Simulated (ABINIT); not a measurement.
# Quasiparticle gap of Li2HN (R3m) in ABINIT, part 2 of 3

Aim: the G0W0 gap of Li2HN (R3m) on PBEsol, step by step.

ABINIT 10.8.3; PBEsol and many-body steps on it, plane waves. Known limits of the many-body steps: not at the basis limit; coarse k mesh.

So far. Step 2 (Ground state): The gap is direct, at Γ.

## (3) Bands along the symmetry lines

Level of this step: DFT, PBEsol, plane waves, norm-conserving pseudopotentials (ABINIT).

Levels along a band path, at the cheap level, show where the edges lie and whether the meshes to come will hold them.

File run.abi:

```
acell 3*1.0 Angstrom
rprim 
  1.801550854310 1.040125870694 3.032341226900
  -1.801550854310 1.040125870694 3.032341226900
  0.000000000000 -2.080251741389 3.032341226900
ntypat 3
znucl 3 1 7
natom 4
typat 1 1 2 3
xred 
  0.282210000000 0.282210000000 0.282210000000
  0.747246000000 0.747246000000 0.747246000000
  0.088517000000 0.088517000000 0.088517000000
  0.975026000000 0.975026000000 0.975026000000
pp_dirpath "pseudos"
pseudos "Li.upf, H.upf, N.upf"
ecut 36
iscf -2
irdden 1
kptopt 0
nkpt 59
kpt 
  0.00000000 0.00000000 0.00000000
  -0.06250000 -0.06250000 -0.06250000
  -0.12500000 -0.12500000 -0.12500000
  -0.18750000 -0.18750000 -0.18750000
  -0.25000000 -0.25000000 -0.25000000
  -0.31250000 -0.31250000 -0.31250000
  -0.37500000 -0.37500000 -0.37500000
  -0.43750000 -0.43750000 -0.43750000
  -0.50000000 -0.50000000 -0.50000000
  -0.50000000 -0.46813804 -0.53186197
  -0.50000000 -0.43627607 -0.56372393
  -0.50000000 -0.40441410 -0.59558590
  -0.50000000 -0.37255214 -0.62744786
  -0.50000000 -0.34069017 -0.65930983
  -0.50000000 -0.30882821 -0.69117179
  -0.50000000 -0.27696624 -0.72303376
  -0.50000000 -0.24510428 -0.75489572
  -0.24510428 0.24510428 -0.50000000
  -0.21446624 0.21446624 -0.50000000
  -0.18382821 0.18382821 -0.50000000
  -0.15319018 0.15319018 -0.50000000
  -0.12255214 0.12255214 -0.50000000
  -0.09191410 0.09191410 -0.50000000
  -0.06127607 0.06127607 -0.50000000
  -0.03063804 0.03063804 -0.50000000
  0.00000000 0.00000000 -0.50000000
  0.00000000 0.00000000 -0.43750000
  0.00000000 0.00000000 -0.37500000
  0.00000000 0.00000000 -0.31250000
  0.00000000 0.00000000 -0.25000000
  0.00000000 0.00000000 -0.18750000
  0.00000000 0.00000000 -0.12500000
  0.00000000 0.00000000 -0.06250000
  0.00000000 0.00000000 0.00000000
  0.00000000 0.04656902 -0.04656902
  0.00000000 0.09313803 -0.09313803
  0.00000000 0.13970705 -0.13970705
  0.00000000 0.18627607 -0.18627607
  0.00000000 0.23284509 -0.23284509
  0.00000000 0.27941410 -0.27941410
  0.00000000 0.32598312 -0.32598312
  0.00000000 0.37255214 -0.37255214
  -0.37255214 0.00000000 -0.62744786
  -0.38848312 0.00000000 -0.61151688
  -0.40441410 0.00000000 -0.59558589
  -0.42034509 0.00000000 -0.57965491
  -0.43627607 0.00000000 -0.56372393
  -0.45220705 0.00000000 -0.54779295
  -0.46813804 0.00000000 -0.53186197
  -0.48406902 0.00000000 -0.51593098
  -0.50000000 0.00000000 -0.50000000
  -0.43750000 0.00000000 -0.43750000
  -0.37500000 0.00000000 -0.37500000
  -0.31250000 0.00000000 -0.31250000
  -0.25000000 0.00000000 -0.25000000
  -0.18750000 0.00000000 -0.18750000
  -0.12500000 0.00000000 -0.12500000
  -0.06250000 0.00000000 -0.06250000
  0.00000000 0.00000000 0.00000000
istwfk *1
nband 13
nbdbuf 2
tolwfr 1e-08
nstep 40
prtwf 0
prtvol 0
indata_prefix "in"
outdata_prefix "out"
tmpdata_prefix "tmp"
```

Command:

```bash
$ OMP_NUM_THREADS=1 mpirun -n 4 abinit run.abi > log
```

Numbers of over 12 decimals in the logs are rounded to 6 here.

The program printed:

```text
.Version 10.8.3 of ABINIT. v10.8.2 released Aug 2026.

 Symmetries : space group R3 m (#160); Bravais hR (rhombohedral)
[... echo of the input left out ...]
== DATASET  1 ==================================================================
-   mpi_nproc: 4, omp_nthreads: 1 (-1 if OMP is not activated)

--- !DatasetInfo
iteration_state: {dtset: 1, }
dimensions: {natom: 4, nkpt: 59, mband: 13, nsppol: 1, nspinor: 1, nspden: 1, mpw: 2397, }
cutoff_energies: {ecut:  36.0, pawecutdg:  -1.0, }
electrons: {nelect:   1.20000000E+01, charge:   0.00000000E+00, occopt:   1.00000000E+00, tsmear:   1.00000000E-02, }

 Real(R)+Recip(G) space primitive vectors, cartesian coordinates (Bohr,Bohr^-1):
 R(1)=  3.4044377  1.9655530  5.7302944  G(1)=  0.1468671  0.0847938  0.0581704
 R(2)= -3.4044377  1.9655530  5.7302944  G(2)= -0.1468671  0.0847938  0.0581704
 R(3)=  0.0000000 -3.9311061  5.7302944  G(3)=  0.0000000 -0.1695876  0.0581704
 Unit cell volume ucvol=  2.3006913E+02 bohr^3
 Angles (23,13,12)=  5.86694919E+01  5.86694919E+01  5.86694919E+01 degrees

 getcut: wavevector=  0.0000  0.0000  0.0000  ngfft=  40  40  40
         ecut(hartree)=     36.000   => boxcut(ratio)=   2.13203

--- Pseudopotential description ------------------------------------------------
- Li Generated using ONCVPSP code by D. R. Hamann
-  3.00000   3.00000  180301                  znucl, zion, pspdat
12 -116133 1 -1 1944                          pspcod,pspxc,lmax,lloc,mmax
     nproj     2     2
  pspatm : epsatm=    2.60875052
         --- l  ekb(1:nproj) -->
             0   -4.855856   -1.482423
             1   -2.171544   -0.427615
 pspatm: atomic psp has been read  and splines computed

- H Generated using ONCVPSP code by D. R. Hamann
-  1.00000   1.00000  180301                  znucl, zion, pspdat
12 -116133 1 -1 1180                          pspcod,pspxc,lmax,lloc,mmax
     nproj     2     1
  pspatm : epsatm=    0.35585368
         --- l  ekb(1:nproj) -->
             0   -1.674911   -0.523609
             1   -0.494138
 pspatm: atomic psp has been read  and splines computed

- N Generated using ONCVPSP code by D. R. Hamann
-  7.00000   5.00000  180301                  znucl, zion, pspdat
12 -116133 1 -1 1058                          pspcod,pspxc,lmax,lloc,mmax
     nproj     2     2
  pspatm : epsatm=    5.26508482
         --- l  ekb(1:nproj) -->
[...]
pspatm: atomic psp has been read  and splines computed

--------------------------------------------------------------------------------

================================================================================
 prteigrs : about to open file out_EIG
 Non-SCF case, kpt    1 (  0.00000  0.00000  0.00000), residuals and eigenvalues=
  2.21E-09  1.22E-09  6.17E-09  7.02E-09  2.55E-09  2.21E-09  7.52E-10  9.70E-09
  3.50E-09  5.39E-09  8.92E-09  9.73E-06  3.23E-06
[...]
5.2883E-01
[...]
Non-SCF case, kpt   58 ( -0.06250  0.00000 -0.06250), residuals and eigenvalues=
[...]
5.9093E-01
 Non-SCF case, kpt   59 (  0.00000  0.00000  0.00000), residuals and eigenvalues=
[...]
-1.5718E+00 -1.5532E+00 -4.6941E-01 -7.3021E-02  4.9400E-02  4.9400E-02
  1.3791E-01  2.9872E-01  3.5912E-01  3.5912E-01  5.2063E-01  5.8293E-01
  5.8293E-01

--- !ResultsGS
iteration_state: {dtset: 1, }
comment   : Summary of ground state results
lattice_vectors:
- [  3.4044377,   1.9655530,   5.7302944, ]
- [ -3.4044377,   1.9655530,   5.7302944, ]
- [  0.0000000,  -3.9311061,   5.7302944, ]
lattice_lengths: [   6.94909,    6.94909,    6.94909, ]
lattice_angles: [ 58.669,  58.669,  58.669, ] # degrees, (23, 13, 12)
lattice_volume:   2.3006913E+02
convergence: {deltae:  0.000E+00, res2:  0.000E+00, residm:  9.987E-09, diffor:  0.000E+00, }
etotal    :  -2.52857772E+01
entropy   :   0.00000000E+00
fermie    :   4.93996043E-02
cartesian_stress_tensor: null
pressure_GPa: null
xred      :
- [  2.8221E-01,   2.8221E-01,   2.8221E-01, Li]
- [  7.4725E-01,   7.4725E-01,   7.4725E-01, Li]
- [  8.8517E-02,   8.8517E-02,   8.8517E-02,  H]
- [  9.7503E-01,   9.7503E-01,   9.7503E-01,  N]
cartesian_forces: null
force_length_stats: {min: null, max: null, mean: null, }

 Integrated electronic density in atomic spheres:
 ------------------------------------------------
 Atom  Sphere_radius  Integrated_density
[...]
================================================================================

 ----iterations are completed or convergence reached----

 Mean square residual over all n,k,spin=   40.678E-10; max=  99.874E-10
 reduced coordinates (array xred) for    4 atoms
[...]
0.088517000000      0.088517000000      0.088517000000
       0.975026000000      0.975026000000      0.975026000000

 cartesian coordinates (angstrom) at end:
    1      0.000000    -2.8e-13     2.567271
    2     -0.000000    -7.5e-13     6.797715
    3      0.000000    -9e-14     0.805241
    4     -0.000000    -9.7e-13     8.869835
 length scales=  1.889726125908  1.889726125908  1.889726125908 bohr
              =  1.000000000000  1.000000000000  1.000000000000 angstroms
 prteigrs : about to open file out_EIG
 Eigenvalues (hartree) for nkpt=  59  k points:
 kpt#   1, nband= 13, wtk=  1.00000, kpt=  0.0000  0.0000  0.0000 (reduced coord)
[...]
kpt#   2, nband= 13, wtk=  1.00000, kpt= -0.0625 -0.0625 -0.0625 (reduced coord)
[...]
kpt#   3, nband= 13, wtk=  1.00000, kpt= -0.1250 -0.1250 -0.1250 (reduced coord)
[...]
kpt#  58, nband= 13, wtk=  1.00000, kpt= -0.0625  0.0000 -0.0625 (reduced coord)
  -1.57182   -1.55321   -0.46887   -0.07562    0.04474    0.04694    0.14428    0.29946
   0.36175    0.36275    0.50239    0.55894    0.59093
 kpt#  59, nband= 13, wtk=  1.00000, kpt=  0.0000  0.0000  0.0000 (reduced coord)
  -1.57185   -1.55320   -0.46941   -0.07302    0.04940    0.04940    0.13791    0.29872
   0.35912    0.35912    0.52063    0.58293    0.58293

== END DATASET(S) ==============================================================
================================================================================

 -outvars: echo values of variables after computation  --------
            nband          13
             nkpt          59
          spgroup         160
 [... the other variables as echoed above ...]

 Calculation completed.
```

Run time: 6 s. Hardware: 4 MPI ranks of Arm Neoverse V2, shared host; peak memory 0.32 GiB.

Numbers from this step:

| Quantity | Value |
| --- | --- |
| gap | 2.408 eV |
| k of the valence top | 0, 0, 0 |
| k of the conduction bottom | 0, 0, 0 |
| least direct gap | 2.408 eV |

The gap is 2.408 eV, as in the run before at this level.

The electronic bands at the labelled points (eV, zero at the top of the highest filled band; v1 is the highest filled band, c1 the lowest empty one):

```tsv
point	v4	v3	v2	v1	c1	c2	c3	c4
Γ	-14.12	-3.33	0.00	0.00	2.41	6.78	8.43	8.43
halfway	-13.92	-4.77	-0.23	-0.23	3.91	7.25	8.80	8.80
T	-13.68	-5.90	-0.43	-0.43	5.62	7.23	8.48	8.48
halfway	-13.68	-5.57	-1.08	-0.86	4.99	7.53	8.76	9.53
H2	-13.70	-4.77	-1.92	-1.48	4.54	6.78	9.43	10.14
jump to H0	-13.70	-4.77	-1.92	-1.48	4.54	6.78	9.43	10.14
halfway	-13.78	-4.24	-2.33	-1.07	4.82	6.08	9.33	9.97
L	-13.83	-4.23	-2.23	-0.53	4.68	6.94	8.20	8.45
halfway	-13.98	-3.73	-1.42	-0.28	3.66	6.96	8.65	8.85
Γ	-14.12	-3.33	0.00	0.00	2.41	6.78	8.43	8.43
halfway	-13.94	-3.69	-1.83	-0.65	4.17	6.44	8.68	9.64
S0	-13.73	-4.49	-2.15	-1.35	3.88	7.26	9.85	10.29
jump to S2	-13.73	-4.49	-2.15	-1.35	3.88	7.26	9.85	10.29
halfway	-13.71	-4.67	-1.78	-1.44	3.12	7.70	9.98	10.41
F	-13.71	-4.73	-1.61	-1.43	2.77	7.70	10.20	10.58
halfway	-13.92	-4.13	-1.05	-0.79	3.56	7.05	9.06	9.40
Γ	-14.12	-3.33	0.00	0.00	2.41	6.78	8.43	8.43
```

The electronic bands as a text plot (rows in eV, shown from -8.0 to 8.4 only; labels by their first letter):

```
    8.1 |                      ++++
    7.4 |   ++++++++++++                           ++++++++++
    6.7 |+++            ++    +++++++++++++++++  ++          ++++
    6.0 |                 ++++                 ++
    5.3 |      +++++++
    4.6 |     +       +++++++++++++            ++++
    4.0 |    +                     ++        ++    +
    3.3 |   +                        +     ++       ++   ++++++
    2.6 |+++                          +++++           +++      ++
    1.9 |
    1.2 |
    0.5 |
   -0.1 |**********               ***********                 ***
   -0.8 |         *****     ******   **    * ****         ****
   -1.5 |             ******       **       ***  **********
   -2.2 |               ***********            ******
   -2.9 |
   -3.6 |***                        ************             ****
   -4.2 |   *            ***********            ****     ****
   -4.9 |    **        **                           *****
   -5.6 |      ********
   -6.3 |
   -7.0 |
   -7.7 |
         Γ       T     H|H     L        Γ         S|S F         Γ
```

## (4) Empty states on the mesh, 4×4×4 mesh, 41 bands

The sums over transitions need many empty states on a uniform mesh; this step solves for them.

File run.abi:

```
acell 3*1.0 Angstrom
rprim 
  1.801550854310 1.040125870694 3.032341226900
  -1.801550854310 1.040125870694 3.032341226900
  0.000000000000 -2.080251741389 3.032341226900
ntypat 3
znucl 3 1 7
natom 4
typat 1 1 2 3
xred 
  0.282210000000 0.282210000000 0.282210000000
  0.747246000000 0.747246000000 0.747246000000
  0.088517000000 0.088517000000 0.088517000000
  0.975026000000 0.975026000000 0.975026000000
pp_dirpath "pseudos"
pseudos "Li.upf, H.upf, N.upf"
ecut 36
ngkpt 4 4 4
nshiftk 1
shiftk 0 0 0
kptopt 1
chksymbreak 0
iscf -2
irdden 1
istwfk *1
nband 41
nbdbuf 4
tolwfr 1e-09
nstep 60
prtvol 0
indata_prefix "in"
outdata_prefix "out"
tmpdata_prefix "tmp"
```

The program printed:

```text
.Version 10.8.3 of ABINIT. v10.8.2 released Aug 2026.

 Symmetries : space group R3 m (#160); Bravais hR (rhombohedral)
[... echo of the input left out ...]
== DATASET  1 ==================================================================
-   mpi_nproc: 4, omp_nthreads: 1 (-1 if OMP is not activated)

--- !DatasetInfo
iteration_state: {dtset: 1, }
dimensions: {natom: 4, nkpt: 13, mband: 41, nsppol: 1, nspinor: 1, nspden: 1, mpw: 2393, }
cutoff_energies: {ecut:  36.0, pawecutdg:  -1.0, }
electrons: {nelect:   1.20000000E+01, charge:   0.00000000E+00, occopt:   1.00000000E+00, tsmear:   1.00000000E-02, }

 Real(R)+Recip(G) space primitive vectors, cartesian coordinates (Bohr,Bohr^-1):
 R(1)=  3.4044377  1.9655530  5.7302944  G(1)=  0.1468671  0.0847938  0.0581704
 R(2)= -3.4044377  1.9655530  5.7302944  G(2)= -0.1468671  0.0847938  0.0581704
 R(3)=  0.0000000 -3.9311061  5.7302944  G(3)=  0.0000000 -0.1695876  0.0581704
 Unit cell volume ucvol=  2.3006913E+02 bohr^3
 Angles (23,13,12)=  5.86694919E+01  5.86694919E+01  5.86694919E+01 degrees

 getcut: wavevector=  0.0000  0.0000  0.0000  ngfft=  40  40  40
         ecut(hartree)=     36.000   => boxcut(ratio)=   2.13203

--- Pseudopotential description ------------------------------------------------
- Li Generated using ONCVPSP code by D. R. Hamann
-  3.00000   3.00000  180301                  znucl, zion, pspdat
12 -116133 1 -1 1944                          pspcod,pspxc,lmax,lloc,mmax
     nproj     2     2
  pspatm : epsatm=    2.60875052
         --- l  ekb(1:nproj) -->
             0   -4.855856   -1.482423
             1   -2.171544   -0.427615
 pspatm: atomic psp has been read  and splines computed

- H Generated using ONCVPSP code by D. R. Hamann
-  1.00000   1.00000  180301                  znucl, zion, pspdat
12 -116133 1 -1 1180                          pspcod,pspxc,lmax,lloc,mmax
     nproj     2     1
  pspatm : epsatm=    0.35585368
         --- l  ekb(1:nproj) -->
             0   -1.674911   -0.523609
             1   -0.494138
 pspatm: atomic psp has been read  and splines computed

- N Generated using ONCVPSP code by D. R. Hamann
-  7.00000   5.00000  180301                  znucl, zion, pspdat
12 -116133 1 -1 1058                          pspcod,pspxc,lmax,lloc,mmax
     nproj     2     2
  pspatm : epsatm=    5.26508482
         --- l  ekb(1:nproj) -->
[...]
pspatm: atomic psp has been read  and splines computed

--------------------------------------------------------------------------------

================================================================================
 prteigrs : about to open file out_EIG
 Non-SCF case, kpt    1 (  0.00000  0.00000  0.00000), residuals and eigenvalues=
  8.62E-11  7.70E-10  8.28E-10  8.97E-11  1.44E-10  5.76E-10  9.42E-10  8.11E-11
  3.53E-11  5.44E-11  1.03E-10  2.02E-11  8.28E-11  5.86E-11  7.69E-10  1.99E-10
  1.57E-10  6.73E-11  2.88E-10  1.93E-10  1.18E-10  1.11E-10  7.19E-11  4.16E-10
[...]
3.08E-05
 -1.5718E+00 -1.5532E+00 -4.6941E-01 -7.3021E-02  4.9400E-02  4.9400E-02
  1.3791E-01  2.9872E-01  3.5912E-01  3.5912E-01  5.2063E-01  5.8293E-01
  5.8293E-01  6.0025E-01  6.0025E-01  7.2779E-01  8.6037E-01  8.8420E-01
  8.8420E-01  9.0234E-01  1.1211E+00  1.3454E+00  1.3454E+00  1.4253E+00
  1.4253E+00  1.4434E+00  1.4434E+00  1.4824E+00  1.5174E+00  1.5937E+00
  1.5937E+00  1.7146E+00  1.7481E+00  1.7481E+00  1.7568E+00  1.8998E+00
  1.9563E+00  1.9563E+00  1.9745E+00  1.9881E+00  1.9882E+00
 prteigrs : prtvol=0 or 1, do not print more k-points.

--- !ResultsGS
iteration_state: {dtset: 1, }
comment   : Summary of ground state results
lattice_vectors:
- [  3.4044377,   1.9655530,   5.7302944, ]
- [ -3.4044377,   1.9655530,   5.7302944, ]
- [  0.0000000,  -3.9311061,   5.7302944, ]
lattice_lengths: [   6.94909,    6.94909,    6.94909, ]
lattice_angles: [ 58.669,  58.669,  58.669, ] # degrees, (23, 13, 12)
lattice_volume:   2.3006913E+02
convergence: {deltae:  0.000E+00, res2:  0.000E+00, residm:  9.947E-10, diffor:  0.000E+00, }
etotal    :  -2.52857772E+01
entropy   :   0.00000000E+00
fermie    :   4.93996043E-02
cartesian_stress_tensor: null
pressure_GPa: null
xred      :
- [  2.8221E-01,   2.8221E-01,   2.8221E-01, Li]
- [  7.4725E-01,   7.4725E-01,   7.4725E-01, Li]
- [  8.8517E-02,   8.8517E-02,   8.8517E-02,  H]
- [  9.7503E-01,   9.7503E-01,   9.7503E-01,  N]
cartesian_forces: null
force_length_stats: {min: null, max: null, mean: null, }

 Integrated electronic density in atomic spheres:
 ------------------------------------------------
 Atom  Sphere_radius  Integrated_density
[...]
================================================================================

 ----iterations are completed or convergence reached----

 Mean square residual over all n,k,spin=   32.408E-11; max=  99.474E-11
 reduced coordinates (array xred) for    4 atoms
[...]
0.088517000000      0.088517000000      0.088517000000
       0.975026000000      0.975026000000      0.975026000000

 cartesian coordinates (angstrom) at end:
    1      0.000000    -2.8e-13     2.567271
    2     -0.000000    -7.5e-13     6.797715
    3      0.000000    -9e-14     0.805241
    4     -0.000000    -9.7e-13     8.869835
 length scales=  1.889726125908  1.889726125908  1.889726125908 bohr
              =  1.000000000000  1.000000000000  1.000000000000 angstroms
 prteigrs : about to open file out_EIG
 Eigenvalues (hartree) for nkpt=  13  k points:
 kpt#   1, nband= 41, wtk=  0.01563, kpt=  0.0000  0.0000  0.0000 (reduced coord)
[...]
1.42527    1.44335    1.44335    1.48238    1.51737    1.59375    1.59375    1.71461
   1.74807    1.74807    1.75679    1.89976    1.95630    1.95630    1.97453    1.98807
   1.98818
 prteigrs : prtvol=0 or 1, do not print more k-points.

== END DATASET(S) ==============================================================
================================================================================

 -outvars: echo values of variables after computation  --------
            nband          41
             nkpt          13
          spgroup         160
 [... the other variables as echoed above ...]

 Calculation completed.
```

Run time: 7.3 s. Hardware: 4 MPI ranks; peak memory 0.31 GiB; 29 s of CPU time.

This step gave:

| Quantity | Value |
| --- | --- |
| gap | 2.408 eV |
| k of the valence top | 0, 0, 0 |
| k of the conduction bottom | 0, 0, 0 |
| least direct gap | 2.408 eV |
| k points computed | 13 |
| lowest point of the top converged band, above the valence top | 46.79 eV |

On this mesh the gap is 2.408 eV.

(Part 2 of 3 ends here.)

[Paths, hosts, dates, memory and timing lines, banners, echoed tables and standing remarks are left out of the program output.]

[Logs are printed without paths, hosts, clocks, repeated set-up lines and the standing remarks that a program may print on its own settings, such as how far it seeks lower states.]

[Runs of the session that timed out or met a known fault of the program may be left out.]

[Hosts, paths, dates, database ids (printed as entryN), source tags and the programs' standing remarks are cut or masked in the printed files.]

[G0W0 gaps are taken among the corrected bands and points alone; a level outside them can change the order at an edge.]

[Where the unnamed code stands beside ABINIT at settings called matched, ABINIT's density can come from a denser mesh and the files from another edition; pairs whose starting gaps differed by over 0.03 eV were left out, so agreement reads better than it is.]
